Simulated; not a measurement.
## SiO2 (P3_121): Ge_Si, q = +1

How does the lattice of SiO2 (P3_121) respond to Ge_Si at charge +1, and which states lie at the filling edge? The model is a cell of 72 host atoms with 1 Si taken out and 1 Ge put in.

Calculated with an electronic-structure code; plane-wave PAW DFT, r2SCAN; relaxation and single points of a defect supercell at fixed charge in a uniform background.

## Step 1: Set-up

The cell holds 72 atoms: 23 Si, 48 O and 1 Ge. Cell: a = 9.842 Å, b = 9.842 Å, c = 10.833 Å, α = 90.0°, β = 90.0°, γ = 120.0°. It derives from SiO2 (space group P3_121). Nearest the centre at fractional (0.266, 0.266, 0.500): Ge10 at 0.00 Å, O9 at 1.61 Å, O14 at 1.61 Å, O16 at 1.62 Å, O4 at 1.62 Å, Si30 at 3.06 Å, Si38 at 3.06 Å, Si12 at 3.06 Å. The cell carries charge +1.

The host's dielectric constants go in as inputs: (2.49, 2.49, 2.52) for the electrons alone, (4.64, 4.64, 4.86) with the ions, computed on the host (DFPT, PBEsol, on the r2SCAN cell), and a cell off the functional's own equilibrium shifts the ionic part.

The cell's shortest repeat is 9.8 Å.

The run is spin-polarised, with the moment locked to 1 μB.

## Step 2: Relaxing the atoms, r2SCAN

Random displacements of about 0.05 Å break the site symmetry at the start, so that the relaxation can reach a distorted minimum if there is one. Forces are taken at one point at (¼, ¼, ¼). The cell holds 1 electron fewer than the neutral one, with a uniform background that keeps it neutral on the whole. The electron count is odd, so at least one spin is unpaired; this run locks the moment at 1 μB.

The input, qp1_M1.relax/input.yaml:

```yaml
crystal:
  lattice:
    - [9.84220413, 0.0, 0.0]
    - [-4.92110207, 8.52359881, 0.0]
    - [0.0, 0.0, 10.83306953]
  atoms:
    - { symbol: Si, position: [0.26551436, 0.26551436, 0.0] }
    - { symbol: Si, position: [0.0, 0.23448564, 0.33333333] }
    - { symbol: Si, position: [0.23448564, 0.0, 0.16666667] }
    - { symbol: O, position: [0.13451903, 0.2066065, 0.39229212] }
    - { symbol: O, position: [0.2933935, 0.42791253, 0.05895878] }
    - { symbol: O, position: [0.07208747, 0.36548097, 0.22562545] }
    - { symbol: O, position: [0.2066065, 0.13451903, 0.10770788] }
    - { symbol: O, position: [0.36548097, 0.07208747, 0.27437455] }
    - { symbol: O, position: [0.42791253, 0.2933935, 0.44104122] }
    - { symbol: Ge, position: [0.26551436, 0.26551436, 0.5] }
    - { symbol: Si, position: [0.0, 0.23448564, 0.83333333] }
    - { symbol: Si, position: [0.23448564, 0.0, 0.66666667] }
    - { symbol: O, position: [0.13451903, 0.2066065, 0.89229212] }
    - { symbol: O, position: [0.2933935, 0.42791253, 0.55895878] }
    - { symbol: O, position: [0.07208747, 0.36548097, 0.72562545] }
    - { symbol: O, position: [0.2066065, 0.13451903, 0.60770788] }
    - { symbol: O, position: [0.36548097, 0.07208747, 0.77437455] }
    - { symbol: O, position: [0.42791253, 0.2933935, 0.94104122] }
    - { symbol: Si, position: [0.26551436, 0.76551436, 0.0] }
    - { symbol: Si, position: [0.0, 0.73448564, 0.33333333] }
    - { symbol: Si, position: [0.23448564, 0.5, 0.16666667] }
    - { symbol: O, position: [0.13451903, 0.7066065, 0.39229212] }
    - { symbol: O, position: [0.2933935, 0.92791253, 0.05895878] }
    - { symbol: O, position: [0.07208747, 0.86548097, 0.22562545] }
    - { symbol: O, position: [0.2066065, 0.63451903, 0.10770788] }
    - { symbol: O, position: [0.36548097, 0.57208747, 0.27437455] }
    - { symbol: O, position: [0.42791253, 0.7933935, 0.44104122] }
    - { symbol: Si, position: [0.26551436, 0.76551436, 0.5] }
    - { symbol: Si, position: [0.0, 0.73448564, 0.83333333] }
    - { symbol: Si, position: [0.23448564, 0.5, 0.66666667] }
    - { symbol: O, position: [0.13451903, 0.7066065, 0.89229212] }
    - { symbol: O, position: [0.2933935, 0.92791253, 0.55895878] }
    - { symbol: O, position: [0.07208747, 0.86548097, 0.72562545] }
    - { symbol: O, position: [0.2066065, 0.63451903, 0.60770788] }
    - { symbol: O, position: [0.36548097, 0.57208747, 0.77437455] }
    - { symbol: O, position: [0.42791253, 0.7933935, 0.94104122] }
    - { symbol: Si, position: [0.76551436, 0.26551436, 0.0] }
    - { symbol: Si, position: [0.5, 0.23448564, 0.33333333] }
    - { symbol: Si, position: [0.73448564, 0.0, 0.16666667] }
    - { symbol: O, position: [0.63451903, 0.2066065, 0.39229212] }
    - { symbol: O, position: [0.7933935, 0.42791253, 0.05895878] }
    - { symbol: O, position: [0.57208747, 0.36548097, 0.22562545] }
    - { symbol: O, position: [0.7066065, 0.13451903, 0.10770788] }
    - { symbol: O, position: [0.86548097, 0.07208747, 0.27437455] }
    - { symbol: O, position: [0.92791253, 0.2933935, 0.44104122] }
    - { symbol: Si, position: [0.76551436, 0.26551436, 0.5] }
    - { symbol: Si, position: [0.5, 0.23448564, 0.83333333] }
    - { symbol: Si, position: [0.73448564, 0.0, 0.66666667] }
    - { symbol: O, position: [0.63451903, 0.2066065, 0.89229212] }
    - { symbol: O, position: [0.7933935, 0.42791253, 0.55895878] }
    - { symbol: O, position: [0.57208747, 0.36548097, 0.72562545] }
    - { symbol: O, position: [0.7066065, 0.13451903, 0.60770788] }
    - { symbol: O, position: [0.86548097, 0.07208747, 0.77437455] }
    - { symbol: O, position: [0.92791253, 0.2933935, 0.94104122] }
    - { symbol: Si, position: [0.76551436, 0.76551436, 0.0] }
    - { symbol: Si, position: [0.5, 0.73448564, 0.33333333] }
    - { symbol: Si, position: [0.73448564, 0.5, 0.16666667] }
    - { symbol: O, position: [0.63451903, 0.7066065, 0.39229212] }
    - { symbol: O, position: [0.7933935, 0.92791253, 0.05895878] }
    - { symbol: O, position: [0.57208747, 0.86548097, 0.22562545] }
    - { symbol: O, position: [0.7066065, 0.63451903, 0.10770788] }
    - { symbol: O, position: [0.86548097, 0.57208747, 0.27437455] }
    - { symbol: O, position: [0.92791253, 0.7933935, 0.44104122] }
    - { symbol: Si, position: [0.76551436, 0.76551436, 0.5] }
    - { symbol: Si, position: [0.5, 0.73448564, 0.83333333] }
    - { symbol: Si, position: [0.73448564, 0.5, 0.66666667] }
    - { symbol: O, position: [0.63451903, 0.7066065, 0.89229212] }
    - { symbol: O, position: [0.7933935, 0.92791253, 0.55895878] }
    - { symbol: O, position: [0.57208747, 0.86548097, 0.72562545] }
    - { symbol: O, position: [0.7066065, 0.63451903, 0.60770788] }
    - { symbol: O, position: [0.86548097, 0.57208747, 0.77437455] }
    - { symbol: O, position: [0.92791253, 0.7933935, 0.94104122] }
  host:
    repeats: [2, 2, 2]
    atoms:
      - { symbol: Si, position: [0.53102872, 0.53102872, 0.0] }
      - { symbol: Si, position: [0.0, 0.46897128, 0.66666667] }
      # ... 7 more atoms of the perfect host
total_charge: 1
basis:
  ecutwfc: 500
  xc_grid: 2
hamiltonian:
  xc: r2scan
  pseudopotentials: { kind: paw, paw: { folder: soft_1 } }
kpoints:
  mp_grid: { grid: [1, 1, 1], shift: [0.25, 0.25, 0.25] }
magnetization:
  spin_polarized: true
  initial_magnetization: 1
  spin_locking: { lock_magnetization: hard }
scf:
  occupations: { method: fixed }
  max_iter: 100
output:
  forces: true
  charged_corrections:
    epsilon: [2.49, 2.49, 2.52]
    static_epsilon: [4.64, 4.64, 4.86]
    defect_position: [0.265514, 0.265514, 0.5]
relax:
  f_tol: 0.02
  max_steps: 80
  random_displacement: { amplitude: 0.05, seed: 8220 }
checkpoint:
  write: "../qp1_M1.relax.run"
  compress: false
  write_wavefunctions: true
  write_every: 100000
```

Launch:

```bash
dft run input.yaml --threads 8 --pin off --max-ram 22609MiB --backend cpu --events-out ev --progress --plain --runs-dir out
```

Numbers of over 12 decimals in the logs are rounded to 6 here.

Log:

```text
[... repeated set-up lines and file paths are left out, and long positions are rounded to six places ...]
Warning: This run holds its total moment fixed (magnetization.spin_locking.lock_magnetization: hard) and mixes its density by anderson or broyden (scf.mixing.algorithm, typed or taken by auto). [...]
Engine: dft, aarch64-unknown-linux-gnu
Pseudopotentials: kind: paw
Pseudopotential: Si, paw, valence charge 4, recommended cutoff 500 eV (meta_gga), soft_1/Si.paw
Pseudopotential: O, paw, valence charge 6, recommended cutoff 500 eV (meta_gga), soft_1/O.paw
Pseudopotential: Ge, paw, valence charge 14, recommended cutoff 500 eV (meta_gga), soft_1/Ge.paw
Functional definition: r2SCAN
  parameter k0 = 0.174
  parameter k1 = 0.065
  parameter a1 = 4.9479
  exchange = r2scan_x(k0 = k0, k1 = k1, a1 = a1)
  correlation = r2scan_c
Crystal: 72 atoms, lattice volume = 908.797 Å³
Basis set: ecut = 500 eV, 23025 PW (Γ), exchange–correlation on 144×144×160 points (8 copies of the dense FFT grid, shifted against one another)
Bands: 269, of which v1, the nominal top of the filled ones, is band 197 counted from 1 (196 counted from 0)
Symmetry: 1 space group operations
k-points: 1
Non-local potential: Si, projectors of the file, l = 0: 2, l = 1: 2, l = 2: 1
Non-local potential: O, projectors of the file, l = 0: 2, l = 1: 2, l = 2: 1
Non-local potential: Ge, projectors of the file, l = 0: 2, l = 1: 2, l = 2: 3, l = 3: 1
PAW form: soft (Blöchl's): semilocal exchange-correlation on the pseudo side does not see the compensation charge
PAW frozen core: Si, regenerated for the run's functional (the file was generated under x = pbe(κ = 0.804, μ = 0.219515), c = pbe(β = 0.066725))
PAW frozen core: O, regenerated for the run's functional (the file was generated under x = pbe(κ = 0.804, μ = 0.219515), c = pbe(β = 0.066725))
PAW frozen core: Ge, regenerated for the run's functional (the file was generated under x = pbe(κ = 0.804, μ = 0.219515), c = pbe(β = 0.066725))
PAW one-centre angular grid: Si, 302 points (default); XC on 160 Gauss nodes
PAW one-centre angular grid: O, 302 points (default); XC on 160 Gauss nodes
PAW one-centre angular grid: Ge, 590 points (default); XC on 160 Gauss nodes
Initial density: superposition of atomic densities (chi_scale 0.1, normalization cell, long waves kept (reshape's long-wave potential 0.33 eV rms))
Starting moments: Σ|m| = 1 μB on 72 of 72 sites
Initial wavefunctions: pseudopotential atomic-orbital guess
Functional: x = r2scan, c = r2scan; τ floored in thin density (d = 2e-4 eV/Å³)
SCF iter   1: F=—  HF=-46413.753069 eV  |F-HF|=—  |Δ(HF+E_count)|=         —  Δρ=6.79e-2 (↑6.79e-2 ↓6.75e-2)  dr2=1.51e2  dr2_τ=4.16e0  dr2_m=2.06e-1  M=1.000 μB ∫|m|=1.032 μB  β_m=1.20  ethr=3.10e-3  ⟨swp⟩=5.0  Hψ=2034  notcnv=0  defer=140
preconditioner: auto → Resta (q_TF=auto, 2.373 Å⁻¹)  ε∞=2.6  [insulator: Δε(μ)=0.101 eV  Ē_g=19.227 eV  n_scr=212 (ndim 8)  ℏωp=24.1 eV  f_vac=0.006  ε∞_Penn≈2.6]
spin=Collinear: Resta preconditioning applied to the charge; magnetization (m = ρ↑ − ρ↓) channel mixes plain (no charge-response kernel on spin).
SCF iter   2: F=—  HF=-46382.803743 eV  |F-HF|=—  |Δ(HF+E_count)|=    3.09e1  Δρ=3.43e-2 (↑3.34e-2 ↓3.43e-2)  dr2=3.86e1  dr2_τ=4.60e-1  dr2_m=2.46e-1  M=1.000 μB ∫|m|=1.197 μB  β_m=1.20  ethr=3.10e-3  ⟨swp⟩=3.0  Hψ=960  notcnv=0  defer=140  κ⁻¹=1.0e0(r=1)
SCF iter   3: F=—  HF=-46379.195806 eV  |F-HF|=—  |Δ(HF+E_count)|=    3.61e0  Δρ=1.73e-2 (↑1.73e-2 ↓1.73e-2)  dr2=5.78e0  dr2_τ=1.05e-1  dr2_m=1.54e-1  M=1.000 μB ∫|m|=1.339 μB  β_m=1.20  ethr=3.10e-3  ⟨swp⟩=3.5  Hψ=814  notcnv=0  defer=139  κ⁻¹=9.9e-2(r=2)
SCF iter   4: F=—  HF=-46379.869429 eV  |F-HF|=—  |Δ(HF+E_count)|=   6.74e-1  Δρ=1.40e-2 (↑1.15e-2 ↓1.40e-2)  dr2=3.32e0  dr2_τ=6.52e-2  dr2_m=1.22e-1  M=1.000 μB ∫|m|=1.338 μB  β_m=1.20  ethr=1.47e-3  ⟨swp⟩=2.5  Hψ=714  notcnv=0  defer=140  κ⁻¹=2.1e-2(r=3)
SCF iter   5: F=—  HF=-46379.856877 eV  |F-HF|=—  |Δ(HF+E_count)|=   1.26e-2  Δρ=1.04e-2 (↑8.89e-3 ↓1.04e-2)  dr2=1.50e0  dr2_τ=4.05e-2  dr2_m=1.10e-1  M=1.000 μB ∫|m|=1.179 μB  β_m=1.20  ethr=8.44e-4  ⟨swp⟩=2.5  Hψ=409  notcnv=0  defer=140  κ⁻¹=1.4e-2(r=4)
SCF iter   6: F=—  HF=-46380.062238 eV  |F-HF|=—  |Δ(HF+E_count)|=   2.05e-1  Δρ=5.36e-3 (↑2.87e-3 ↓5.36e-3)  dr2=4.55e-1  dr2_τ=1.01e-2  dr2_m=4.16e-2  M=1.000 μB ∫|m|=1.186 μB  β_m=1.20  ethr=3.82e-4  ⟨swp⟩=4.0  Hψ=797  notcnv=0  defer=140  κ⁻¹=4.7e-3(r=5)
SCF iter   7: F=—  HF=-46380.088304 eV  |F-HF|=—  |Δ(HF+E_count)|=   2.61e-2  Δρ=3.53e-3 (↑1.07e-3 ↓3.53e-3)  dr2=1.99e-1  dr2_τ=3.39e-3  dr2_m=2.41e-2  M=1.000 μB ∫|m|=1.194 μB  β_m=1.20  ethr=1.16e-4  ⟨swp⟩=2.0  Hψ=553  notcnv=0  defer=141  κ⁻¹=1.3e-3(r=6)
SCF iter   8: F=—  HF=-46380.088232 eV  |F-HF|=—  |Δ(HF+E_count)|=   7.24e-5  Δρ=2.62e-3 (↑8.32e-4 ↓2.62e-3)  dr2=1.16e-1  dr2_τ=1.97e-3  dr2_m=1.36e-2  M=1.000 μB ∫|m|=1.184 μB  β_m=1.20  ethr=5.05e-5  ⟨swp⟩=2.0  Hψ=482  notcnv=0  defer=141  κ⁻¹=7.5e-4(r=7)
SCF iter   9: F=—  HF=-46380.087053 eV  |F-HF|=—  |Δ(HF+E_count)|=   1.18e-3  Δρ=1.18e-3 (↑6.56e-4 ↓1.18e-3)  dr2=2.48e-2  dr2_τ=3.80e-4  dr2_m=1.99e-3  M=1.000 μB ∫|m|=1.179 μB  β_m=1.20  ethr=2.96e-5  ⟨swp⟩=2.5  Hψ=407  notcnv=0  defer=141  κ⁻¹=1.1e-4(r=8)
SCF iter  10: F=—  HF=-46380.088920 eV  |F-HF|=—  |Δ(HF+E_count)|=   1.87e-3  Δρ=6.23e-4 (↑5.51e-4 ↓6.23e-4)  dr2=8.70e-3  dr2_τ=1.52e-4  dr2_m=1.85e-4  M=1.000 μB ∫|m|=1.174 μB  β_m=1.20  ethr=6.31e-6  ⟨swp⟩=2.5  Hψ=407  notcnv=0  defer=141  κ⁻¹=1.1e-4(r=8)
SCF iter  11: F=—  HF=-46380.093541 eV  |F-HF|=—  |Δ(HF+E_count)|=   4.62e-3  Δρ=5.45e-4 (↑2.97e-4 ↓5.45e-4)  dr2=5.00e-3  dr2_τ=9.54e-5  dr2_m=4.53e-4  M=1.000 μB ∫|m|=1.172 μB  β_m=1.20  ethr=2.21e-6  ⟨swp⟩=2.0  Hψ=772  notcnv=0  defer=141  κ⁻¹=1.2e-4(r=8)
SCF iter  12: F=—  HF=-46380.094017 eV  |F-HF|=—  |Δ(HF+E_count)|=   4.76e-4  Δρ=4.17e-4 (↑1.92e-4 ↓4.17e-4)  dr2=2.68e-3  dr2_τ=5.06e-5  dr2_m=3.08e-4  M=1.000 μB ∫|m|=1.172 μB  β_m=1.20  ethr=1.27e-6  ⟨swp⟩=1.5  Hψ=662  notcnv=0  defer=141  κ⁻¹=1.5e-4(r=8)
SCF iter  13: F=—  HF=-46380.094358 eV  |F-HF|=—  |Δ(HF+E_count)|=   3.41e-4  Δρ=3.31e-4 (↑1.19e-4 ↓3.31e-4)  dr2=1.59e-3  dr2_τ=2.85e-5  dr2_m=2.03e-4  M=1.000 μB ∫|m|=1.172 μB  β_m=1.20  ethr=6.83e-7  ⟨swp⟩=1.5  Hψ=567  notcnv=0  defer=141  κ⁻¹=5.4e-4(r=8)
SCF iter  14: F=—  HF=-46380.094529 eV  |F-HF|=—  |Δ(HF+E_count)|=   1.70e-4  Δρ=2.28e-4 (↑6.62e-5 ↓2.28e-4)  dr2=7.81e-4  dr2_τ=1.36e-5  dr2_m=1.01e-4  M=1.000 μB ∫|m|=1.171 μB  β_m=1.20  ethr=4.06e-7  ⟨swp⟩=1.5  Hψ=549  notcnv=0  defer=141  κ⁻¹=9.3e-4(r=8)
[...]
relax step   3: F+E_penalty+E_count = -46384.36144770 eV  Δ(F+E_penalty+E_count) = -1.491e0 eV  max|allowed force component| = 2.441e-1 eV/Å  Δτ_max = 0.2000 Å  (13 SCF iters, dr2 threshold 1.00e-4 eV, accepted)
relax step   4: F+E_penalty+E_count = -46384.40386429 eV  Δ(F+E_penalty+E_count) = -4.242e-2 eV  max|allowed force component| = 2.215e-1 eV/Å  Δτ_max = 0.0853 Å  (14 SCF iters, dr2 threshold 3.72e-6 eV, accepted)
relax step   5: F+E_penalty+E_count = -46384.40986887 eV  Δ(F+E_penalty+E_count) = -6.005e-3 eV  max|allowed force component| = 7.152e-2 eV/Å  Δτ_max = 0.0259 Å  (11 SCF iters, dr2 threshold 3.07e-6 eV, accepted)
relax step   6: F+E_penalty+E_count = -46384.41009339 eV  Δ(F+E_penalty+E_count) = -2.245e-4 eV  max|allowed force component| = 8.055e-2 eV/Å  Δτ_max = 0.0134 Å  (13 SCF iters, dr2 threshold 5.33e-7 eV, accepted)
relax step   7: F+E_penalty+E_count = -46384.41127610 eV  Δ(F+E_penalty+E_count) = -1.183e-3 eV  max|allowed force component| = 7.903e-3 eV/Å  Δτ_max = 0.0055 Å  (11 SCF iters, dr2 threshold 6.76e-7 eV, accepted)
iter 1 solved again at ethr=5.87e-12 eV; its pass at ethr=3.10e-3 eV (dr2=2.31e-8 eV) is discarded
SCF iter   1: F=—  HF=-46384.411276 eV  |F-HF|=—  |Δ(HF+E_count)|=         —  Δρ=1.13e-6 (↑9.50e-7 ↓1.13e-6)  dr2=2.32e-8  dr2_τ=5.27e-10  dr2_m=8.38e-10  M=1.000 μB ∫|m|=1.174 μB  β_m=1.20  ethr=5.87e-12  ⟨swp⟩=1.0  Hψ=1224  notcnv=0  defer=136
SCF iter   2: F=-46384.411276 eV  HF=-46384.411276 eV  |F-HF|=1.14e-8  |Δ(HF+E_count)|=   7.76e-9  Δρ=7.28e-7 (↑7.19e-7 ↓7.28e-7)  dr2=1.14e-8  dr2_τ=2.57e-10  dr2_m=1.42e-10  M=1.000 μB ∫|m|=1.174 μB  ethr=5.87e-12  ⟨swp⟩=2.0  Hψ=1035  notcnv=0
SCF 8 converged in 2 iterations: F = -46384.411276 eV  dr2 = 1.14e-8
relax step   8: F+E_penalty+E_count = -46384.41127610 eV  Δ(F+E_penalty+E_count) = -4.322e-9 eV  max|allowed force component| = 7.905e-3 eV/Å  Δτ_max = 0.0000 Å  (2 SCF iters, accepted)
NSCF: frozen V_eff on 1 k-points
the band table was solved once a step of the walk had ended and its energy, with any forces and stress, was formed, with the checks that follow a solve (2924 applications of the Hamiltonian). They found nothing against the state; [...]
iter 1 solved again at ethr=2.89e-12 eV; its pass at ethr=3.10e-3 eV (dr2=1.14e-8 eV) is discarded
SCF iter   1: F=—  HF=-46384.411276 eV  |F-HF|=—  |Δ(HF+E_count)|=         —  Δρ=7.28e-7 (↑7.19e-7 ↓7.28e-7)  dr2=1.14e-8  dr2_τ=2.57e-10  dr2_m=1.39e-10  M=1.000 μB ∫|m|=1.174 μB  β_m=1.20  ethr=2.89e-12  ⟨swp⟩=2.0  Hψ=1878  notcnv=0
SCF iter   2: F=-46384.411276 eV  HF=-46384.411276 eV  |F-HF|=7.16e-9  |Δ(HF+E_count)|=   5.25e-9  Δρ=5.39e-7 (↑5.26e-7 ↓5.39e-7)  dr2=6.72e-9  dr2_τ=1.38e-10  dr2_m=5.69e-11  M=1.000 μB ∫|m|=1.174 μB  ethr=2.89e-12  ⟨swp⟩=2.0  Hψ=939  notcnv=0
SCF 9 converged in 2 iterations: F = -46384.411276 eV  dr2 = 6.72e-9
NSCF: frozen V_eff on 1 k-points
the band table was solved once a step of the walk had ended and its energy, with any forces and stress, was formed, with the checks that follow a solve (1880 applications of the Hamiltonian). They found nothing against the state; [...]
SCF converged after 2 iterations
Stability not checked: this state was not tested for a lower state beside it, because the mixer in use, unlike msr1, does not test its closes by its own steps (another_mixer; see scf.mixing.algorithm and scf.lower_state_search)
Magnetization: 1.0000 μB (197.0000 up, 196.0000 down)
Absolute magnetization: 1.1735 μB (∫|ρ↑−ρ↓|, with the PAW one-centre terms)
Spin contamination: 0.0006 ħ² per cell (⟨S²⟩ above its minimum at these occupations)
Per-site moments (μB) at R_I (Å): [(-0.000304203, 0.665826), (-0.000556914, 0.664398), (-0.000466093, 0.663983), [... 69 left out ...]
Free energy (F): -46384.411276 eV
Harris-Foulkes:  -46384.411276 eV  (|F-HF|=7.16e-9)
Internal energy: -46384.411276 eV  (E = F + TS)
E sigma→0 (E₀):  -46384.411276 eV
Fermi energy:    2.024768 (↑ 1.984425, ↓ 2.024768) eV
--- Per-component energies (eV) ---
  E_band       = -2133.105120
  E_kinetic    = 9424.991185
  E_local      = -26350.430321  (includes V_loc(G=0)·N_el)
  E_nonlocal   = 3196.237206
  E_hartree    = 10004.711531
  E_xc         = -4719.778784
  E_vxc        = -6219.473173  (∫ρ·V_xc dr)
  E_paw        = -21918.574454  (= ΣΔE_a)
  E_vpaw       = -2583.484348  (= ΣTr[D̂ρ^β])
  E_aug_tail   = 0.013638  (compensation charges beyond the density's cutoff)
  E_vtau       = 389.617581  (kinetic-family band-sum trace: ∫τ·v_τ [+ j·A + Jᵃ·Aᵃ] dr)
  E_ewald      = -16017.204379
  E_core_change = -4.376896  (= ΣΔE_core)
  E_smearing   = -0.000000  (= −TS)
  E_closure    = 0.000000  (closes the sum)
  E_deformation_potential = 11.925670  (in the stress; not in F)
  Σ components = -46384.411276   (vs F -46384.411276, Δ=0.00e0)
--- Forces (eV/Å), atoms counted from 1 ---
  atom   1  Si     0.00352723     0.00015911    -0.00193771
  atom   2  Si     0.00593931    -0.00115044     0.00552726
  [... 1 atom left out ...]
  atom   4  O     -0.00467794    -0.00061040    -0.00290061
  [... 4 atoms left out ...]
  atom   9  O     -0.00655871     0.00183618     0.00612975
  atom  10  Ge     0.00264879     0.00095210    -0.00317067
  [... 1 atom left out ...]
  atom  12  Si     0.00314597    -0.00231029    -0.00242600
  [... 1 atom left out ...]
  atom  14  O     -0.00104808     0.00117492     0.00006522
  [... 1 atom left out ...]
  atom  16  O     -0.00120321    -0.00080971     0.00116652
  [... 13 atoms left out ...]
  atom  30  Si     0.00207483     0.00235571     0.00344999
  [... 1 atom left out ...]
  atom  32  O     -0.00181956    -0.00634688     0.00180834
  [... 5 atoms left out ...]
  atom  38  Si     0.00167051    -0.00373052    -0.00504700
  [... 34 atoms left out ...]
  max |Σ_I F_I| component: 2.08e-3 eV/Å
--- Charged-cell corrections in eV (Makov–Payne, q = +1.000 e, ε = [4.640, 4.640, 4.860]) ---
  F (periodic)     = -46384.411276  (uncorrected; the corrections below are reported, never added to it)
  E_corr1          = +0.447975  (monopole, q²α_M/2ε̄L, of the cell on which ε is isotropic)
  F Makov-Payne    = -46383.963302  (F + E_corr1; no measured alignment; for a localised charge, not one spread in a band: unchecked)
  no potential alignment in this run, which stands beside a crystal: run the host's input off dft write-host-input, and read the two finished runs by dft place-levels (neither reads a slab, a wire or a sheet, whose cell leaves a vacuum)
--- Band table (eV) ---
  k-point 0 ↑: bands = ["-21.6825", "-21.6668", "-21.6621", "-21.3184", [... 261 left out ...] "14.9296", "14.9694", "15.0689", "15.1154"]
  k-point 0 ↓: bands = ["-21.6818", "-21.6655", "-21.6615", "-21.3183", [... 261 left out ...] "14.9404", "14.9772", "15.0765", "15.1249"]
--- Relaxed structure (8 steps of the walk, 8 accepted, 0 SCFs on fresh bases) ---
  F+E_penalty+E_count = -46384.41127610 eV   max|allowed force component| = 7.905e-3 eV/Å
  atoms:
    - { symbol: Si, position: [0.267656, 0.268516, 0.000750] }
    - { symbol: Si, position: [-0.000539, 0.231730, 0.330188] }
    [... 1 atom left out ...]
    - { symbol: O, position: [0.135106, 0.199522, 0.380712] }
    [... 4 atoms left out ...]
    - { symbol: O, position: [0.447296, 0.299621, 0.445977] }
    - { symbol: Ge, position: [0.269622, 0.270296, 0.500595] }
    [... 1 atom left out ...]
    - { symbol: Si, position: [0.232022, 0.000335, 0.670297] }
    [... 1 atom left out ...]
    - { symbol: O, position: [0.298173, 0.447793, 0.554736] }
    [... 1 atom left out ...]
    - { symbol: O, position: [0.199780, 0.136526, 0.621032] }
    [... 13 atoms left out ...]
    - { symbol: Si, position: [0.232571, 0.506552, 0.667528] }
    [... 1 atom left out ...]
    - { symbol: O, position: [0.291237, 0.934549, 0.557816] }
    [... 5 atoms left out ...]
    - { symbol: Si, position: [0.505388, 0.232969, 0.333474] }
    [... 34 atoms left out ...]
```

The job ended after 4.1 min (8 threads of Arm Neoverse V2, shared host; peak memory 3.8 GiB).

[end of part 1 of 2]

[Logs are printed without paths, hosts, clocks, repeated set-up lines and the standing remarks that a program may print on its own settings, such as how far it seeks lower states.]

[Hosts, paths, dates, database ids (printed as entryN), source tags and the programs' standing remarks are cut or masked in the printed files.]

[A defect's name tells the site on which it was built; relaxed atoms can leave that site.]

[For some hosts the program warned that the k-mesh of the response run may be too coarse for force constants and the static dielectric constant; such warnings are not shown here.]
